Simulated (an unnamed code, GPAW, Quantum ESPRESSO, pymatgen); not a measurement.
# Which functional reproduces the cell of V3Ge?, part 2 of 2

The experiment: a structure determination of V3Ge (Zeitschrift fuer Naturforschung, Teil A. Physikalische Chemie, Kosmophysik (2,1947-32,1977) 24 1134 1969; from the Crystallography Open Database) gives coordinates of symmetry Pm-3n and, in the standard setting, a = 4.7800 Å; the temperature isn't stated. The entry comes from a compilation or from a paper whose title names another subject. Of 3 other database entries left by a screen for date, conditions and known doubts (one for each paper, copies merged, outliers from papers on other subjects dropped), 3 agree within 0.3 % on the edges; their volumes differ by -0.8 to +0.3 %. The edges are given to two decimals, so volume errors under about 0.3 % aren't resolved. The runs start from another database entry of the same phase, one of these (a = 4.7750 Å). The calculations give a static lattice, without the thermal and zero-point expansion that the measured cell holds, so a cell somewhat smaller than measured can be the better one. How near does each level of theory come, and at what cost?

Plane-wave DFT relaxations.

So far, conv a (Å): step 2 (PBEsol, the base run) 4.71; step 3 (LDA) 4.66; step 4 (r2SCAN, cutoff 500 eV) 4.74.

## (5) LDA (QE, GBRV)

Level of this step: DFT, LDA, plane waves, GBRV 1.5 ultrasoft potentials, scalar-relativistic, ferromagnetic start, cell and ions relaxed at zero pressure, no thermal or zero-point expansion (Quantum ESPRESSO).

Another program, Quantum ESPRESSO, with other potentials tests how much of the LDA result belongs to the implementation.

Contents of pw.in:

```
&control
  calculation = 'vc-relax'
  pseudo_dir = './'
  outdir = './tmp'
  disk_io = 'none'
  tstress = .true.
  tprnfor = .true.
  forc_conv_thr = 3.89e-04
  etot_conv_thr = 1.0e-4
  nstep = 60
/
&system
  ibrav = 0
  nat = 8
  ntyp = 2
  ecutwfc = 40
  ecutrho = 240
  occupations = 'smearing'
  smearing = 'fd'
  degauss = 0.00367
  nspin = 2
  starting_magnetization(1) = 0.40
/
&electrons
  conv_thr = 4.0e-08
  mixing_beta = 0.4
  electron_maxstep = 120
/
&ions
/
&cell
  press_conv_thr = 0.15
/
ATOMIC_SPECIES
  V 50.941 v_lda_v1.4.uspp.F.UPF
  Ge 72.630 ge_lda_v1.4.uspp.F.UPF
CELL_PARAMETERS angstrom
  4.77500000 0.00000000 0.00000000
  0.00000000 4.77500000 0.00000000
  0.00000000 0.00000000 4.77500000
ATOMIC_POSITIONS crystal
  V 0.25000000 0.00000000 0.50000000
  V 0.50000000 0.75000000 0.00000000
  V 0.75000000 0.00000000 0.50000000
  V 0.50000000 0.25000000 0.00000000
  V 0.00000000 0.50000000 0.75000000
  V 0.00000000 0.50000000 0.25000000
  Ge 0.00000000 0.00000000 0.00000000
  Ge 0.50000000 0.50000000 0.50000000
K_POINTS automatic
  7 7 7 0 0 0
```

Command:

```bash
$ OMP_NUM_THREADS=1 mpirun -n 8 pw.x -nk 8 -in pw.in > pw.x.log
```

Numbers of over 12 decimals in the logs are rounded to 6 here.

The program printed:

```text
Program PWSCF v.7.5 starts

     This program is part of the open-source Quantum ESPRESSO suite
     for quantum simulation of materials; please cite
         "P. Giannozzi et al., J. Phys.:Condens. Matter 21 395502 (2009);
         "P. Giannozzi et al., J. Phys.:Condens. Matter 29 465901 (2017);
         "P. Giannozzi et al., J. Chem. Phys. 152 154105 (2020);
          URL
[...]
0.00000000   0.00000327   0.00000000            0.00        0.48        0.00
   0.00000000   0.00000000   0.00000327            0.00        0.00        0.48

     Message from routine punch:
     Nothing written, as per user request (disk_io='none')

     [... timings left out ...]
=------------------------------------------------------------------------------=
   JOB DONE.
=------------------------------------------------------------------------------=
[key lines of the parts left out:]
!    total energy              =   -1296.88971378 Ry
total magnetization       =    -0.00 Bohr mag/cell
the Fermi energy is    17.4093 ev
convergence has been achieved in  12 iterations
```

Conventional cell: a = 4.6592 Å (-2.53 %); volume 12.643 Å³ an atom; the starting moments died out.

LDA (QE, GBRV): volume error -7.4 %, against -7.4 % for LDA; the edges move by 0.01 % at most.

## (6) r2SCAN+rVV10

A dispersion term is added to r2SCAN, to see how much it pulls the cell in. rVV10 is a nonlocal functional of the density, not a sum over atom pairs. The cutoff is 500 eV.

Contents of input.yaml:

```yaml
crystal:
  lattice:
    - [4.775, 0.0, 0.0]
    - [0.0, 4.775, 0.0]
    - [0.0, 0.0, 4.775]
  atoms:
    - { symbol: V, position: [0.25, 0.0, 0.5], spin: 2.0 }
    - { symbol: V, position: [0.5, 0.75, 0.0], spin: 2.0 }
    - { symbol: V, position: [0.75, 0.0, 0.5], spin: 2.0 }
    - { symbol: V, position: [0.5, 0.25, 0.0], spin: 2.0 }
    - { symbol: V, position: [0.0, 0.5, 0.75], spin: 2.0 }
    - { symbol: V, position: [0.0, 0.5, 0.25], spin: 2.0 }
    - { symbol: Ge, position: [0.0, 0.0, 0.0] }
    - { symbol: Ge, position: [0.5, 0.5, 0.5] }
magnetization:
  spin_polarized: true
kpoints:
  mp_grid: { grid: [7, 7, 7] }
scf:
  occupations: { method: fermi_dirac, width: 0.05 }
hamiltonian:
  xc: r2scan
  pseudopotentials: { kind: paw, paw: { folder: soft_1 } }
  dispersion: rvv10
relax:
  f_tol: 0.01
  max_steps: 60
  cell: { stress_tol: 0.02 }
output:
  forces: true
  stress: true
```

Command:

```bash
$ dft run input.yaml --threads 8 --pin off --max-ram 16384MiB --backend cpu --events-out ev --progress --plain --runs-dir out
```

The program printed:

```text
[...]
Crystal: 8 atoms, lattice volume = 108.873 Å³
Basis set: ecut = 500 eV, 2777 PW (Γ), exchange–correlation on 160×160×160 points (64 copies of the dense FFT grid, shifted against one another)
Bands: 71, of which v1, the nominal top of the filled ones, is band 53 counted from 1 (52 counted from 0)
Symmetry: 48 space group operations
[...]
- [4.726999, 0, 0]
    - [0, 4.726999, 0.0]
    - [0, 0.0, 4.726999]
  atoms:
    - { symbol: V, position: [0.25, 0, 0.5] }
    - { symbol: V, position: [0.5, 0.75, 0] }
    - { symbol: V, position: [0.75, 0, 0.5] }
    - { symbol: V, position: [0.5, 0.25, 0] }
    - { symbol: V, position: [0, 0.5, 0.75] }
    - { symbol: V, position: [0, 0.5, 0.25] }
    - { symbol: Ge, position: [0, 0, 0] }
    - { symbol: Ge, position: [0.5, 0.5, 0.5] }
[key lines of the parts left out:]
SCF converged after 14 iterations
Magnetization: 0.8465 μB (53.4232 up, 52.5768 down)
Free energy (F): -26104.515272 eV
Fermi energy:    16.857334 eV
P = ⅓ Tr σ = -0.0042 GPa (-0.042 kbar)
```

Run time: 67 s. Hardware: 8 threads; peak memory 1.2 GiB.

Conventional cell: a = 4.7270 Å (-1.11 %); volume 13.203 Å³ an atom; total moment 0.85 μB a primitive cell.

r2SCAN+rVV10: volume error -3.3 %, against -2.6 % for r2SCAN; the edges move by 0.24 % at most.

## (7) PBEsol-D3(BJ)

A dispersion term is added to PBEsol, to see how much it pulls the cell in.

input.yaml, as its differences from that of step 6:

```diff
@@ -21,5 +21,5 @@
 hamiltonian:
-  xc: r2scan
-  pseudopotentials: { kind: paw, paw: { folder: soft_1 } }
-  dispersion: rvv10
+  xc: pbesol
+  pseudopotentials: { kind: paw, paw: { folder: soft_1 }, xc_functional: pbe }
+  dispersion: d3bj
 relax:
```

The program printed:

```text
[...]
Crystal: 8 atoms, lattice volume = 108.873 Å³
Basis set: ecut = 420 eV, 2103 PW (Γ), exchange–correlation on 64×64×64 points (8 copies of the dense FFT grid, shifted against one another)
Bands: 71, of which v1, the nominal top of the filled ones, is band 53 counted from 1 (52 counted from 0)
Symmetry: 48 space group operations
[...]
- [0, 4.645074, 0]
    - [0, 0, 4.645074]
  atoms:
    - { symbol: V, position: [0.25, 0, 0.500000] }
    - { symbol: V, position: [0.5, 0.75, 0] }
    - { symbol: V, position: [0.75, 0, 0.500000] }
    - { symbol: V, position: [0.5, 0.250000, 0] }
    - { symbol: V, position: [0, 0.500000, 0.75] }
    - { symbol: V, position: [0, 0.500000, 0.250000] }
    - { symbol: Ge, position: [0, 0, 0] }
    - { symbol: Ge, position: [0.5, 0.500000, 0.500000] }
[key lines of the parts left out:]
SCF converged after 6 iterations
Magnetization: 0.0000 μB (53.0000 up, 53.0000 down)
Free energy (F): -25827.020321 eV
Fermi energy:    17.795641 eV
P = ⅓ Tr σ = -0.0000 GPa (-0.000 kbar)
```

Elapsed: 30 s, on 8 threads; peak memory 0.83 GiB; 3.6 min of CPU time.

Conventional cell: a = 4.6451 Å (-2.82 %); volume 12.528 Å³ an atom; the starting moments died out.

PBEsol-D3(BJ): volume error -8.2 %, against -4.6 % for PBEsol; the edges move by 1.28 % at most.

## (8) All runs together

```csv
run,Δa (%),ΔV (%),wall time
PBEsol,-1.56,-4.6,23 s
LDA,-2.52,-7.4,28 s
r2SCAN,-0.87,-2.6,56 s
"LDA (QE, GBRV)",-2.53,-7.4,—
r2SCAN+rVV10,-1.11,-3.3,67 s
PBEsol-D3(BJ),-2.82,-8.2,30 s
```

The unnamed code times are on 8 threads of Arm Neoverse V1, shared host.

## (9) Outcome

- measured volume: 13.652 Å³ an atom
- range over the levels shown, base settings: -8.2 to -2.6 %
- a, r2SCAN: 4.7386 Å (measured 4.7800 Å)

What this shows: Among the levels shown here at base settings, second runs of a level in another program or with other potentials apart, nearest the measured volume is r2SCAN (-2.6 %) and furthest PBEsol-D3(BJ) (-8.2 %). Thermal and zero-point motion add to the measured volume, from a few tenths of a percent in stiff or open networks to a few percent in soft salts, soft metals and crystals of the lightest elements, and a static lattice lacks it, so the fair target lies somewhat below the measured value, by an amount that wasn't calculated. The other entries differ from the reference by up to 0.8 % in volume. The order among levels that lie close together is therefore not settled, and convergence was looked at for the base level at most. PBEsol adds 2.8 points of volume to LDA, and both lie below the measurement. Dispersion changes the volume by -0.7 points in r2SCAN+rVV10 and -3.6 points in PBEsol-D3(BJ). Pairwise terms ignore metallic screening; in a metal they tend to overbind, and a gain from them may be a cancelling of errors. LDA (QE, GBRV) lands 0.0 points from the LDA run in the unnamed code; its own cutoff and mesh weren't tested. All magnetic runs start ferromagnetic and no other order was tried. Where the real compound is an antiferromagnet or a paramagnet, as most 3d oxides, halides and chalcogenides are, the errors mix the functional with the wrong order and are no fair test of it. Among the unnamed-code levels shown, wall times run from 23 s (PBEsol) to 67 s (r2SCAN+rVV10); they depend on the number of relaxation steps and on a shared host as well as on the functional. The series held 19 more runs that this account leaves out, of which 6 used unsound settings on purpose. A further level at base settings is among them, so «nearest», «furthest» and the ranges hold for the levels shown alone.

[Logs are printed without paths, hosts, clocks, repeated set-up lines and the standing remarks that a program may print on its own settings, such as how far it seeks lower states.]

[Hosts, paths, dates, database ids (printed as entryN), source tags and the programs' standing remarks are cut or masked in the printed files.]

[Quantum ESPRESSO's closing line is left out.]
